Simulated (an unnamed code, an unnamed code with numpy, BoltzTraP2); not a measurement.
# Zn2SeS: band edges, effective masses and transport, part 2 of 3

Wanted: the gap, valleys, effective masses and constant-relaxation-time transport of Zn2SeS.

unnamed code; DFT PBEsol+D4, scalar-relativistic, plane waves, PAW.

So far, gap on the ground-state mesh (eV): step 2 (a first look on a coarse mesh) 1.37; step 3 (relaxing the structure) 1.49; step 4 (tight relaxation) 1.49; step 6 (effective masses) 1.49.

**7. Transport from the interpolated bands**

Boltzmann transport with one relaxation time: doping only moves the chemical potential, and τ drops out of the Seebeck and Hall coefficients.

This step: DFT PBEsol+D4, scalar-relativistic, plane waves, PAW (unnamed code with numpy post-processing).

Numbers from this step:

```yaml
hole_density_of_states_mass_at_300_k: 1.3 m_e, all valleys
electron_density_of_states_mass_at_300_k: 0.139 m_e, all valleys; rough where light
gap_used: 1.492 eV
```

Rigid bands, constant relaxation time; rows that the mesh does not resolve are left out; y agrees with x. Transport, by row, the first 40 of 46 rows:

```
T (K)  doping (cm^-3, + holes)  mu - E_VBM (eV)  S x (uV/K)  S z (uV/K)  sigma/tau x (1/(Ω m s))  sigma/tau z (1/(Ω m s))  kappa_e/tau x (W/(m K s))  kappa_e/tau z (W/(m K s))  S² sigma/tau x (W/(m K² s))  S² sigma/tau z (W/(m K² s))  R_H, B along z (cm³/C)  Lorenz number (1e-8 V²/K²)  conductivity mass (m_e)  minority/majority carriers  mean S with tau ~ 1/DOS (uV/K)
  300                 -1.00e21            2.675       -20.9       -18.6                  6.34e19                  4.59e19                    4.91e14                    3.67e14                      2.77e10                      1.59e10                -0.00547                         2.6                    0.489                    4.20e-47                            31.6
  300                 -3.00e20            2.231       -15.2       -12.8                  2.75e19                  2.46e19                    2.00e14                    1.80e14                       6.35e9                       4.03e9                 -0.0202                        2.43                    0.319                    4.00e-39                             1.1
  300                 -1.00e20            1.923       -24.7       -24.5                  1.23e19                  1.18e19                    8.91e13                    8.53e13                       7.53e9                       7.11e9                 -0.0621                        2.41                    0.232                    1.90e-33                              -6
  300                 -3.00e19            1.712         -48       -47.6                  4.61e18                  4.46e18                    3.24e13                    3.14e13                      1.06e10                      1.01e10                  -0.209                        2.35                    0.185                    2.20e-29                           -20.7
  300                 -1.00e19            1.602       -88.6       -88.5                  1.75e18                  1.70e18                    1.14e13                    1.11e13                      1.37e10                      1.33e10                  -0.626                        2.18                    0.163                    4.50e-27                           -51.6
  300                 -3.00e18            1.533      -159.9      -160.3                  5.61e17                  5.44e17                    3.37e12                    3.25e12                      1.43e10                      1.40e10                   -2.09                           2                    0.152                    2.20e-25                          -112.7
  300                 -1.00e18            1.492      -242.3      -243.4                  1.92e17                  1.86e17                    1.10e12                    1.05e12                      1.13e10                      1.10e10                   -6.27                         1.9                    0.148                    3.20e-24                            -192
  300                 -1.00e17            1.427      -434.6      -436.1                  1.95e16                  1.88e16                    1.08e11                    1.03e11                       3.68e9                       3.56e9                   -62.6                        1.84                    0.146                    4.00e-22                          -382.6
  300                  1.00e17           0.1529       737.6       733.1                  6.14e15                  1.55e15                    3.41e10                     8.73e9                       3.34e9                       8.33e8                      94                        1.85                    0.611                    4.10e-22                             681
  300                  1.00e18           0.0932       539.3       534.9                  6.14e16                  1.55e16                    3.41e11                    8.73e10                      1.79e10                       4.43e9                    9.38                        1.85                    0.611                    4.10e-24                           482.9
  300                  3.00e18           0.0643       445.1       440.6                  1.84e17                  4.64e16                    1.02e12                    2.62e11                      3.65e10                       9.02e9                    3.11                        1.86                    0.611                    4.40e-25                           389.1
  300                  1.00e19           0.0317       342.8       338.4                  6.14e17                  1.54e17                    3.42e12                    8.78e11                      7.22e10                      1.77e10                   0.918                        1.86                    0.611                    3.80e-26                           288.3
  300                  3.00e19         -9.00e-4       251.9       247.9                  1.84e18                  4.61e17                    1.04e13                    2.67e12                      1.17e11                      2.83e10                   0.293                        1.88                    0.611                    3.60e-27                           201.2
  300                  1.00e20           -0.046       158.9       157.1                  6.13e18                  1.50e18                    3.56e13                    9.24e12                      1.55e11                      3.71e10                  0.0787                        1.95                    0.614                    1.90e-28                           116.3
  300                  3.00e20          -0.1094        88.3        93.3                  1.76e19                  4.27e18                    1.12e14                    2.98e13                      1.37e11                      3.72e10                  0.0224                        2.14                    0.644                    5.40e-30                            51.3
  300                  1.00e21          -0.2268        46.4        64.2                  4.77e19                  1.38e19                    3.39e14                    1.03e14                      1.02e11                      5.69e10                   0.006                        2.39                    0.775                    1.70e-32                              13
  600                 -3.00e20            2.224       -30.6       -25.8                  2.72e19                  2.44e19                    3.96e14                    3.50e14                      2.55e10                      1.63e10                 -0.0203                        2.42                    0.322                    8.20e-20                             1.5
  600                 -1.00e20            1.914       -49.8       -48.5                  1.21e19                  1.16e19                    1.70e14                    1.60e14                      3.01e10                      2.72e10                 -0.0624                        2.33                    0.236                    1.00e-16                           -14.2
  600                 -3.00e19            1.698         -93       -92.4                  4.46e18                  4.31e18                    5.81e13                    5.59e13                      3.85e10                      3.68e10                   -0.21                        2.17                    0.192                    2.20e-14                             -47
  600                 -1.00e19            1.579        -156      -155.6                  1.65e18                  1.60e18                    1.98e13                    1.91e13                      4.01e10                      3.86e10                  -0.631                           2                    0.173                    6.50e-13                            -103
  600                 -3.00e18             1.49      -244.9      -244.8                  5.18e17                  5.02e17                    5.90e12                    5.68e12                      3.11e10                      3.01e10                    -2.1                        1.89                    0.165                    1.20e-11                          -187.6
  600                 -1.00e18            1.425      -334.7      -334.8                  1.75e17                  1.70e17                    1.96e12                    1.88e12                      1.96e10                      1.90e10                   -6.32                        1.85                    0.162                    1.30e-10                            -276
  600                 -1.00e17            1.302      -530.9        -531                  1.77e16                  1.71e16                    1.95e11                    1.88e11                       4.98e9                       4.82e9                   -63.2                        1.84                    0.161                     1.40e-8                          -471.5
  600                  1.00e17           0.3663       828.6       840.7                  5.72e15                  1.46e15                    6.11e10                    1.96e10                       3.93e9                       1.04e9                    76.6                        1.83                    0.655                     1.40e-8                           770.5
  600                  1.00e18           0.2471       630.2       642.3                  5.72e16                  1.46e16                    6.11e11                    1.96e11                      2.27e10                       6.04e9                    7.66                        1.83                    0.655                    1.40e-10                           572.2
  600                  3.00e18           0.1901       535.7       547.9                  1.72e17                  4.39e16                    1.83e12                    5.89e11                      4.92e10                      1.32e10                    2.55                        1.83                    0.655                    1.50e-11                           477.7
  600                  1.00e19           0.1269       432.4       444.8                  5.71e17                  1.46e17                    6.12e12                    1.97e12                      1.07e11                      2.89e10                   0.761                        1.84                    0.656                    1.40e-12                           374.7
  600                  3.00e19           0.0674         339       352.2                  1.71e18                  4.38e17                    1.84e13                    5.94e12                      1.96e11                      5.43e10                   0.251                        1.85                    0.659                    1.40e-13                           281.9
  600                  1.00e20          -0.0038       239.8       255.3                  5.60e18                  1.44e18                    6.20e13                    2.01e13                      3.22e11                      9.42e10                  0.0724                         1.9                    0.668                    1.10e-14                           184.2
  600                  3.00e20          -0.0843       157.5       178.8                  1.60e19                  4.26e18                    1.89e14                    6.23e13                      3.97e11                      1.36e11                  0.0225                        2.02                    0.699                    7.60e-16                           103.8
  600                  1.00e21           -0.212        90.3       119.6                  4.58e19                  1.43e19                    5.95e14                    2.10e14                      3.73e11                      2.05e11                 0.00636                         2.2                    0.798                    1.90e-17                            45.7
  900                 -3.00e20            2.212       -47.4       -40.1                  2.69e19                  2.39e19                    5.95e14                    5.15e14                      6.03e10                      3.86e10                 -0.0205                        2.44                    0.327                    3.30e-13                             1.2
  900                 -1.00e20            1.899       -74.7       -71.8                  1.18e19                  1.12e19                    2.40e14                    2.21e14                      6.57e10                      5.78e10                  -0.063                        2.24                    0.243                    5.60e-11                           -24.5
  900                 -3.00e19            1.675      -131.9      -130.7                  4.26e18                  4.10e18                    7.89e13                    7.47e13                      7.41e10                      7.01e10                  -0.212                        2.05                    0.201                     3.40e-9                           -74.5
  900                 -1.00e19             1.54      -205.9        -205                  1.54e18                  1.49e18                    2.68e13                    2.55e13                      6.52e10                      6.25e10                  -0.637                        1.93                    0.185                     5.80e-8                          -144.3
  900                 -3.00e18            1.426      -300.7        -300                  4.78e17                  4.62e17                    8.06e12                    7.68e12                      4.33e10                      4.16e10                   -2.12                        1.86                    0.179                     8.30e-7                          -237.2
  900                 -1.00e18            1.335      -392.7        -392                  1.61e17                  1.56e17                    2.69e12                    2.56e12                      2.48e10                      2.40e10                   -6.37                        1.84                    0.177                     8.10e-6                          -328.5
  900                 -1.00e17            1.154      -589.2        -589                  1.62e16                  1.57e16                    2.86e11                    2.61e11                       5.63e9                       5.44e9                   -63.6                        1.92                    0.176                     8.40e-4                          -525.2
  900                  1.00e17           0.6046       880.4       896.8                  5.19e15                  1.48e15                    1.36e11                    8.45e10                       4.02e9                       1.19e9                      71                        3.34                    0.713                     8.40e-4                           627.9
  900                  1.00e18            0.426       687.5       717.2                  5.17e16                  1.46e16                    8.30e11                    3.21e11                      2.45e10                       7.52e9                    7.19                        1.86                    0.716                     8.40e-6                           624.3
```

Mean of the diagonal. Seebeck coefficient against p-type doping:

```
p-type doping (cm^-3)  300 K (μV/K)  600 K (μV/K)  900 K (μV/K)
               1.0e17           736           833           886
               1.0e18           538           634           697
               3.0e18           444           540           603
               1.0e19           341           436           500
               3.0e19           251           343           406
               1.0e20           158           245           305
               3.0e20            90           165           219
               1.0e21          52.3           100           140
```

The density of states by energy, zero at the valence-band maximum; read off at these points:

```
energy (eV)  density of states (states/eV/cell)
       -1.4                                3.35
       -1.2                                3.01
       -1.0                                2.14
       -0.8                                1.59
       -0.6                                1.23
       -0.4                                1.02
       -0.2                               0.552
        0.0                                0.02
        0.2                                   0
        0.4                                   0
        0.6                                   0
        0.8                                   0
        1.0                                   0
        1.2                                   0
        1.4                                   0
        1.6                                0.01
        1.8                               0.024
        2.0                                0.04
        2.2                               0.067
        2.4                               0.100
        2.6                               0.159
        2.8                               0.582
```

Settings: bands on 18×18×18 points, 3245 star functions (5 a point), sums on 120×120×120; no shift of the gap.

The thermal density-of-states mass of electrons, 0.14 mₑ, agrees with 0.13 mₑ from the curvature and the valley count.

Measured cost of this study's runs, whether or not they are used above (unnamed code, PBEsol+D4, Zn2SeS, 4 atoms, cutoff 420 eV), all on 2 threads of Intel Xeon Platinum 8488C (Sapphire Rapids), shared host:

| run | k-mesh | dense mesh | runs | wall time |
| --- | --- | --- | --- | --- |
| SCF | 6×6×6 | – | 1 | 2.6 s |
| cell relaxation | 9×9×9 | – | 2 | 20 to 36 s each |
| SCF, dense-mesh levels and bands, from a saved state | 9×9×9 | 18×18×18 | 1 | 38 s |
| SCF and states at listed k-points, from a saved state | 9×9×9 | – | 1 | 12 s |

(Part 2 of 3 ends here.)

[Launcher and loader lines and one remark on files are left out of these logs.]

[Logs are printed without paths, hosts, clocks, repeated set-up lines and the standing remarks that a program may print on its own settings, such as how far it seeks lower states.]

[Hosts, paths, dates, database ids (printed as entryN), source tags and the programs' standing remarks are cut or masked in the printed files.]
